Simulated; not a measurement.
# NiSO4 (Cmcm), small polaron or free hole, part 2 of 2

Aim: find out whether an added hole stays on one Ni atom in NiSO4 (Cmcm) by distorting the lattice there, how its energy compares with the band edge, and how the answer depends on the level of theory. The model is a cell of 48 host atoms.

Plane-wave PAW DFT, PBEsol+U; relaxation of all atoms of a supercell at fixed charge in a uniform background; PAW set soft_1.

So far. Step 2 (Relaxation with the hole, PBEsol+U (7 eV)): The sizes of all changes add to about 0.8 μB, shared by more than 30 atoms in effect: the carrier has spread out.

**3. The states that it is compared with**

Its energy has a meaning only beside the cell without the carrier and the carrier left in the undistorted cell, under the same functional.

Times on 4 threads of Arm Neoverse V1, shared host:

| charge | start | kind | largest change of a moment (μB) | time |
| --- | --- | --- | --- | --- |
| 0 | ideal sites | relaxation | - | 45 s |
| +1 | the relaxed neutral cell | single point | 0.03 | 26 s |

**4. States in the gap, PBEsol+U (7 eV)**

A single point on the relaxed atoms asks for the levels and how far each is spread.

File qp1_M1_trap.U7/input.yaml:

```yaml
crystal:
  lattice:
    - [0.0, 7.86845165, 6.32186744]
    - [5.15690987, 1.2e-07, 6.32186729]
    - [5.15690987, 7.86845153, 1.6e-07]
  atoms:
    - { symbol: Ni, position: [-0.000102, 0.00021, 1.0e-05], spin: 2.0 }
    - { symbol: Ni, position: [-7.0e-05, 0.000116, 0.500037], spin: 2.0 }
    - { symbol: Ni, position: [0.499899, 0.500132, 7.8e-05], spin: 2.0 }
    - { symbol: Ni, position: [0.499933, 0.500146, 0.49994], spin: 3.0 }
    - { symbol: Ni, position: [0.249852, 0.250257, 0.250114], spin: -2.0 }
    - { symbol: Ni, position: [0.250012, 0.25008, 0.750132], spin: -2.0 }
    - { symbol: Ni, position: [0.74976, 0.7502, 0.250088], spin: -2.0 }
    - { symbol: Ni, position: [0.749919, 0.750116, 0.750026], spin: -2.0 }
    - { symbol: S, position: [0.050583, 0.698557, 0.301893] }
    - { symbol: S, position: [0.050645, 0.698349, 0.801849] }
    - { symbol: S, position: [0.550624, 0.198396, 0.301908] }
    - { symbol: S, position: [0.550634, 0.198292, 0.80194] }
    - { symbol: S, position: [0.449175, 0.802043, 0.198106] }
    - { symbol: S, position: [0.449135, 0.801909, 0.698297] }
    - { symbol: S, position: [0.949137, 0.301936, 0.198332] }
    - { symbol: S, position: [0.949052, 0.301984, 0.698341] }
    - { symbol: O, position: [0.010548, 0.240257, 0.023555] }
    - { symbol: O, position: [0.010438, 0.240339, 0.523538] }
    - { symbol: O, position: [0.510417, 0.740405, 0.023384] }
    - { symbol: O, position: [0.510546, 0.740264, 0.523522] }
    - { symbol: O, position: [0.489252, 0.260055, 0.476692] }
    - { symbol: O, position: [0.489353, 0.259928, 0.976692] }
    - { symbol: O, position: [0.989325, 0.759958, 0.476755] }
    - { symbol: O, position: [0.989213, 0.760084, 0.976624] }
    - { symbol: O, position: [0.225627, 0.523759, 0.240424] }
    - { symbol: O, position: [0.225704, 0.523631, 0.740351] }
    - { symbol: O, position: [0.725647, 0.023635, 0.240451] }
    - { symbol: O, position: [0.725709, 0.023565, 0.74043] }
    - { symbol: O, position: [0.274079, 0.976736, 0.259646] }
    - { symbol: O, position: [0.274117, 0.976735, 0.75968] }
    - { symbol: O, position: [0.774101, 0.476724, 0.259804] }
    - { symbol: O, position: [0.773996, 0.47679, 0.759709] }
    - { symbol: O, position: [0.097058, 0.350196, 0.149882] }
    - { symbol: O, position: [0.096861, 0.350115, 0.650248] }
    - { symbol: O, position: [0.597111, 0.850232, 0.149725] }
    - { symbol: O, position: [0.596888, 0.850347, 0.650032] }
    - { symbol: O, position: [0.098113, 0.846529, 0.154161] }
    - { symbol: O, position: [0.098373, 0.846109, 0.653891] }
    - { symbol: O, position: [0.598039, 0.346447, 0.154268] }
    - { symbol: O, position: [0.597825, 0.346284, 0.654237] }
    - { symbol: O, position: [0.402909, 0.15, 0.35009] }
    - { symbol: O, position: [0.402819, 0.149835, 0.850333] }
    - { symbol: O, position: [0.902741, 0.650386, 0.350084] }
    - { symbol: O, position: [0.90281, 0.650059, 0.850163] }
    - { symbol: O, position: [0.401624, 0.654269, 0.346025] }
    - { symbol: O, position: [0.401434, 0.65413, 0.846214] }
    - { symbol: O, position: [0.901218, 0.154346, 0.346418] }
    - { symbol: O, position: [0.901172, 0.154257, 0.846333] }
  host:
    repeats: [1, 1, 1]
    atoms:
      - { symbol: Ni, position: [0.0, 0.0, 0.0], spin: 2.0 }
      - { symbol: Ni, position: [0.0, 0.0, 0.5], spin: 2.0 }
      # ... 46 more atoms of the perfect host
total_charge: 1
basis:
  ecutwfc: 420
  xc_grid: 2
hamiltonian:
  xc: pbesol
  hubbard:
    sites: [{ species: Ni, l: d, u_eff: 7.0 }]
    projectors: ortho-atomic
  pseudopotentials: { kind: paw, paw: { folder: soft_1 }, xc_functional: pbe }
kpoints:
  mp_grid: { grid: [1, 1, 1] }
magnetization:
  spin_polarized: true
  initial_magnetization: 1
  spin_locking: { lock_magnetization: hard }
scf:
  occupations: { method: fixed }
  max_iter: 80
output:
  forces: true
  charged_corrections:
    epsilon: [3.57, 3.52, 3.46]
    static_epsilon: [9.04, 6.09, 6.06]
    defect_position: [0.5, 0.5, 0.5]
  eigenvalues: true
  eigenstates: { localisation: true }
  populations: true
  efg: {}
  write_density: true
  write_potential: true
  volumetric_format: npy
checkpoint:
  read: "../qp1_M1_trap.U7relax.run"
  write: "../qp1_M1_trap.U7.run"
  compress: false
  write_wavefunctions: true
  write_every: 100000
```

On the command line:

```sh
$ dft run input.yaml --threads 4 --pin off --max-ram 9420MiB --backend cpu --events-out ev --progress --plain --runs-dir out
```

Numbers of over 12 decimals in the logs are rounded to 6 here.

The program printed:

```text
[...]
Crystal: 48 atoms, lattice volume = 513.043 Å³
Basis set: ecut = 420 eV, 10043 PW (Γ), exchange–correlation on 144×120×128 points (8 copies of the dense FFT grid, shifted against one another)
Bands: 240, of which v1, the nominal top of the filled ones, is band 192 counted from 1 (191 counted from 0)
Symmetry: 1 space group operations
[...]
k-points: 1
[...]
Stability of the state it starts from, as read at its close in the collinear treatment: not read negative (Ritz values of 1 − χ₀K, real part plus size of imaginary part, from 0.11 to 0.13, by its mixing steps under no symmetry); [...]
Starting moments: Σ|m| = 17 μB on 8 of 48 sites; this step starts from the density that it was given
[...]
iter 1 solved again at ethr=1.23e-9 eV; its pass at ethr=1.53e-11 eV (dr2=4.72e-6 eV) is discarded
[...]
SCF iter   3: F=-71438.075468 eV  HF=-71438.075468 eV  |F-HF|=3.75e-8  |Δ(HF+E_count)|=   8.64e-7  Δρ=2.48e-6 (↑1.83e-6 ↓2.48e-6)  dr2=8.10e-8  dr2_m=2.80e-9  M=1.000 μB ∫|m|=16.028 μB  ethr=2.61e-11  ⟨swp⟩=10.0  Hψ=4150  notcnv=0
SCF 1 converged in 3 iterations: F = -71438.075468 eV  dr2 = 8.10e-8
[...]
SCF converged after 3 iterations
[...]
Magnetization: 1.0000 μB (192.0000 up, 191.0000 down)
Absolute magnetization: 16.0175 μB (∫|ρ↑−ρ↓|, with the PAW one-centre terms)
[...]
Per-site moments (μB) at R_I (Å): [(1.743218, 0.831787), (1.743098, 0.831610), (1.743149, 0.831698), [... 45 left out ...]
[...]
atom  21  O  V_zz =   +13.741854   η = 0.5336   by run symmetry: allowed
[...]
atom  26  O  V_zz =   +13.735012   η = 0.5317   by run symmetry: allowed
[...]
atom  31  O  V_zz =   +13.741687   η = 0.5318   by run symmetry: allowed
[...]
atom  40  O  V_zz =   +13.166403   η = 0.1919   by run symmetry: allowed
[...]
atom  45  O  V_zz =   +13.157397   η = 0.1919   by run symmetry: allowed
[...]
F Makov-Payne    = n/a  (the rows are of the electrons' constant alone; dft place-levels tells what screens the charge)
[...]
--- Band table (eV) ---
[...]
Occupation matrices written to <dir>
--- Löwdin populations: 48 sites ---
  site symbol       q [e]    m [muB]
     0     Ni     16.6594     1.7633
     1     Ni     16.6594     1.7632
  [... 1 atom left out ...]
     3     Ni     16.6593     1.7632
  [... 1 atom left out ...]
     5     Ni     16.6630    -1.7454
     6     Ni     16.6630    -1.7454
  [... 4 atoms left out ...]
    11      S      3.4413    -0.0051
  [... 7 atoms left out ...]
    19      O      6.8211     0.0183
    20      O      6.8213     0.0183
  [... 4 atoms left out ...]
    25      O      6.8210     0.0184
  [... 4 atoms left out ...]
    30      O      6.8212     0.0183
  [... 8 atoms left out ...]
    39      O      6.7651     0.0649
  [... 4 atoms left out ...]
    44      O      6.7651     0.0654
  [... 3 atoms left out ...]
  spilling = 0.012585 (of n_electrons = 383.000000)
[key lines of the parts left out:]
Free energy (F): -71438.075468 eV
Fermi energy:    6.107218 (↑ 6.107218, ↓ 5.887924) eV
```

Wall time 13 s (4 threads of Arm Neoverse V1, shared host); peak memory 1 GiB.

From eigenstates.tsv, first k-point; energies on the run's zero. The participation number counts the atoms that a state is spread over, of 48; bands count from 0.

| spin | band | energy (eV) | occupation | participation | largest share on | share |
| --- | --- | --- | --- | --- | --- | --- |
| down | 185 | 5.644 | 1.00 | 21.0 | O34 | 0.06 |
| down | 186 | 5.738 | 1.00 | 29.7 | O36 | 0.06 |
| down | 187 | 5.739 | 1.00 | 29.7 | O42 | 0.06 |
| down | 188 | 5.871 | 1.00 | 33.8 | O22 | 0.04 |
| down | 189 | 5.885 | 1.00 | 33.6 | O19 | 0.03 |
| down | 190 | 5.888 | 1.00 | 24.9 | O21 | 0.05 |
| down | 191 | 6.213 | 0.00 | 33.7 | O42 | 0.04 |
| down | 192 | 9.879 | 0.00 | 3.0 | Ni2 | 0.41 |
| down | 193 | 9.879 | 0.00 | 3.0 | Ni1 | 0.41 |
| down | 194 | 9.923 | 0.00 | 5.5 | Ni2 | 0.21 |
| down | 195 | 10.063 | 0.00 | 6.0 | Ni1 | 0.21 |
| up | 186 | 5.688 | 1.00 | 28.3 | O38 | 0.06 |
| up | 187 | 5.689 | 1.00 | 28.3 | O45 | 0.06 |
| up | 188 | 5.809 | 1.00 | 28.0 | O42 | 0.05 |
| up | 189 | 5.809 | 1.00 | 29.0 | O19 | 0.05 |
| up | 190 | 5.848 | 1.00 | 24.8 | O26 | 0.05 |
| up | 191 | 6.107 | 1.00 | 34.8 | O45 | 0.04 |
| up | 192 | 9.784 | 0.00 | 2.9 | Ni5 | 0.42 |
| up | 193 | 9.784 | 0.00 | 2.9 | Ni6 | 0.41 |
| up | 194 | 9.896 | 0.00 | 5.5 | Ni5 | 0.22 |
| up | 195 | 10.036 | 0.00 | 6.0 | Ni5 | 0.21 |
| up | 196 | 10.124 | 0.00 | 3.3 | Ni6 | 0.39 |

Under PBEsol+U (7 eV) at the zone centre alone, the highest filled state is spin up, spread over 35 of 48 atoms, and the lowest empty one, 0.11 eV above it, is spin down, spread over 34 of 48 atoms.

Löwdin populations of the atoms near the centre, and their excess over far atoms of the same element, which can also hold differences between inequivalent host sites (the log counts sites from 0):

| atom | distance from the centre (Å) | electrons | excess |
| --- | --- | --- | --- |
| Ni4 | 0.00 | 16.659 | -0.002 |
| O40 | 2.01 | 6.765 | -0.036 |
| O45 | 2.02 | 6.765 | -0.036 |
| O21 | 2.10 | 6.821 | 0.021 |
| O31 | 2.11 | 6.821 | 0.020 |
| O26 | 2.11 | 6.821 | 0.020 |
| O20 | 2.11 | 6.821 | 0.020 |
| Ni6 | 3.16 | 16.663 | 0.002 |

Spin density in the bc plane at fractional x = 0.500, through the centre, with atoms of Ni and S and O within 0.45 Å of it.

Ten even steps from '0' (0.0 e/Å³) to '9' (5.0 e/Å³), each cell a mean:
```
00000000001450000000000
00000000000000000000000
00000000000000000000000
00000000000000000000000
00000000000000000000000
00000000000000000000000
00000000000000000000000
00000000000000000000000
00000000000000000000000
00000000000000000000000
00000000001200000000000
00000000003961000000000
00000000001450000000000
00000000000000000000000
00000000000000000000000
00000000000000000000000
00000000000000000000000
00000000000000000000000
00000000000000000000000
00000000000000000000000
00000000000000000000000
00000000000000000000000
00000000001200000000000
00000000003961000000000
```
Columns run along b (8.2 Å), rows up along c (9.4 Å). Atoms in or near the plane, at fractional coordinates: Ni at (0.50, 0.00), Ni at (0.50, 0.50), S at (0.20, 0.30), S at (0.20, 0.80), S at (0.80, 0.20), S at (0.80, 0.70), O at (0.74, 0.02), O at (0.74, 0.52), O at (0.26, 0.48), O at (0.26, 0.98).

Valence density in the bc plane at fractional x = 0.500, through the centre, with atoms of Ni and S and O within 0.45 Å of it. It is the smooth field of the valence electrons, not physical close to the nuclei.

Ten steps, logarithmic in the rise over the least value, from '_' (0 e/Å³) to '@' (42 e/Å³), each cell a mean:
```
______..--++**==::..++%%%%++....::----::______
______..::==++==::....--==--..____......______
__....::::----::..______......________________
__..::--::::::....______........______________
__..------::::::..______..::::::..____________
__..::::::::::::::..______..::::::..::::....__
______........::::::..______..::::::::----::..
______________..::::..________..::::::----::..
________________......________..::::::::::....
__________________..::::..__..::--==--::..____
______..::::::..__::++**++....--++++==::..____
______..--++==--..::##@@@@==..::++**++::..____
______..--++**==::..++%%%%++....::----::______
______..::==++==::....--==--..____......______
__....::::----::..______......________________
__..::--::::::....______........______________
__..------::::::..______..::::::..____________
__..::::::::::::::..______..::::::..::::....__
______........::::::..______..::::::::----::..
______________..::::..________..::::::----::..
________________......________..::::::::::....
__________________..::::..__..::--==--::....__
______..::::::..__::++##++....--++++==::..____
______..--++==--..::##@@@@==..::++**++::..____
```
Columns run along b (8.2 Å), rows up along c (9.4 Å). Atoms in or near the plane, at fractional coordinates: Ni at (0.50, 0.00), Ni at (0.50, 0.50), S at (0.20, 0.30), S at (0.20, 0.80), S at (0.80, 0.20), S at (0.80, 0.70), O at (0.74, 0.02), O at (0.74, 0.52), O at (0.26, 0.48), O at (0.26, 0.98).

Electrostatic potential energy in the bc plane at fractional x = 0.500, through the centre, with atoms of Ni and S and O within 0.45 Å of it. With pseudopotentials it is smooth inside the atoms' cores, unlike the true potential.

Values in eV, 13 rows by 16 columns, each cell a mean:
```
 11   8   1 -24 -35 -12   2  -9  -5 -14   4   4  -4   6  12  12
 11   3 -22 -33 -23   1  10   9   4   4   8  11  12  12  13  13
 12   2 -18 -33 -31  -2  10  13  12   5   2   5   6   9  12  13
 13  12   8   3   1   2   2  11  13  11   4 -17 -28 -17  -2  10
 13  13  12  12  11   9   6   7  10  11   7 -14 -35 -34  -7   9
 12  13  12   5   6   8  -5 -11  -8   1   1 -28 -30  -9   4  10
 12  11   5 -25 -31  -6  -6  -4   7 -14   2 -14 -25  -3  11  12
 11   5  -9 -24 -27  -6   8  -1  -8  -7   7  10  10  12  13  13
 11   0 -26 -38 -30   0  10  12  10   6   6  10  11  12  13  13
 13   7  -3 -15 -16  -1   7  12  13   8   1  -4  -8   0   7  12
 13  13  12  10   9   6   3  10  12  12   5 -21 -38 -32  -8   9
 12  13  12  12  11   9   3  -4   0   9   6 -16 -29 -23  -2   9
 12  12   8 -12 -12   4 -10  -4  -1  -9   0 -29 -33  -6   9  11
```
Columns run along b (8.2 Å; values clipped at the 3rd and 97th percentile), rows up along c (9.4 Å). Atoms in or near the plane, at fractional coordinates: Ni at (0.50, 0.00), Ni at (0.50, 0.50), S at (0.20, 0.30), S at (0.20, 0.80), S at (0.80, 0.20), S at (0.80, 0.70), O at (0.74, 0.02), O at (0.74, 0.52), O at (0.26, 0.48), O at (0.26, 0.98).

Uncorrected and at zero smearing, the relaxed cell and the carrier in the undistorted cell agree within 0.02 eV.

No level is given here: the program refused to align this charged cell with the host.

**5. Relaxing again with PBEsol+U (4 eV)**

U goes from 7.0 to 4.0 eV, from the same distorted start, to see how the trapping follows it.

File qp1_M1_trap.U4relax/input.yaml:

```yaml
crystal:
  lattice:
    - [0.0, 7.86845165, 6.32186744]
    - [5.15690987, 1.2e-07, 6.32186729]
    - [5.15690987, 7.86845153, 1.6e-07]
  atoms:
    - { symbol: Ni, position: [0.0, 0.0, 0.0], spin: 2.0 }
    - { symbol: Ni, position: [0.0, 0.0, 0.5], spin: 2.0 }
[... 1 atom line left out ...]
    - { symbol: Ni, position: [0.5, 0.5, 0.5], spin: 3.0 }
[... 15 atom lines left out ...]
    - { symbol: O, position: [0.510659, 0.727477, 0.522766] }
    - { symbol: O, position: [0.489341, 0.272523, 0.477234] }
[... 4 atom lines left out ...]
    - { symbol: O, position: [0.239098, 0.522766, 0.727477] }
[... 13 atom lines left out ...]
    - { symbol: O, position: [0.593188, 0.354791, 0.645209] }
[... 4 atom lines left out ...]
    - { symbol: O, position: [0.406812, 0.645209, 0.354791] }
[... 2 atom lines left out ...]
    - { symbol: O, position: [0.901929, 0.152781, 0.847219] }
  host:
    repeats: [1, 1, 1]
    atoms:
      - { symbol: Ni, position: [0.0, 0.0, 0.0], spin: 2.0 }
      - { symbol: Ni, position: [0.0, 0.0, 0.5], spin: 2.0 }
      # ... 46 more atoms of the perfect host
total_charge: 1
basis:
  ecutwfc: 420
  xc_grid: 2
hamiltonian:
  xc: pbesol
  hubbard:
    sites: [{ species: Ni, l: d, u_eff: 4.0 }]
    projectors: ortho-atomic
  pseudopotentials: { kind: paw, paw: { folder: soft_1 }, xc_functional: pbe }
kpoints:
  mp_grid: { grid: [1, 1, 1] }
magnetization:
  spin_polarized: true
  initial_magnetization: 1
  spin_locking: { lock_magnetization: hard }
scf:
  occupations: { method: fixed }
  max_iter: 80
output:
  forces: true
  charged_corrections:
    epsilon: [3.57, 3.52, 3.46]
    static_epsilon: [9.04, 6.09, 6.06]
    defect_position: [0.5, 0.5, 0.5]
relax:
  f_tol: 0.025
  max_steps: 60
  random_displacement: { amplitude: 0.02, seed: 5013 }
checkpoint:
  write: "../qp1_M1_trap.U4relax.run"
  compress: false
  write_wavefunctions: true
  write_every: 100000
```

Elapsed: 87 s, on 4 threads; peak memory 1 GiB.

The relaxation took 6 steps and gained 1.27 eV from the distorted start.

From the single point at the end of this step. The sizes of all changes add to about 0.8 μB, shared by more than 30 atoms in effect: the carrier has spread out.

No level is given here: the program refused to align this charged cell with the host.

**6. All levels of theory side by side**

| level of theory | atoms | atoms that share the moment | localised | time for the trial state |
| --- | --- | --- | --- | --- |
| PBEsol+U (7 eV) | relaxed | more than 30 | no | 83 s |
| PBEsol+U (4 eV) | relaxed | more than 30 | no | 1.7 min |

**7. What came out**

```
carrier localised (PBEsol+U (7 eV)) : no
carrier localised (PBEsol+U (4 eV)) : no
```

With PBEsol+U (7 eV) the hole did not stay localised from this start: it is shared by more than 30 of the 48 atoms in effect. It spreads at every relaxed level of theory in the table. The host's magnetic order was assumed (antiferromagnetic in the unit cell, high spin) and need not be the ground state. The total moment is locked, so a carrier of the other spin direction was not tried. The point with the carrier in the undistorted cell ran without the search for lower states. One trial site was relaxed, so another site or form can lie lower. Limits: sampling at the zone centre alone can move energies of charged and open-shell states by tenths of an eV or more in cells of this size; the images are only 8.2 Å apart; gap and trapping depend on the U chosen (Ni d 7.0 eV).

[Logs are printed without paths, hosts, clocks, repeated set-up lines and the standing remarks that a program may print on its own settings, such as how far it seeks lower states.]

[Hosts, paths, dates, database ids (printed as entryN), source tags and the programs' standing remarks are cut or masked in the printed files.]

[For some hosts the program warned that the k-mesh of the response run may be too coarse for force constants and the static dielectric constant; such warnings are not shown here.]
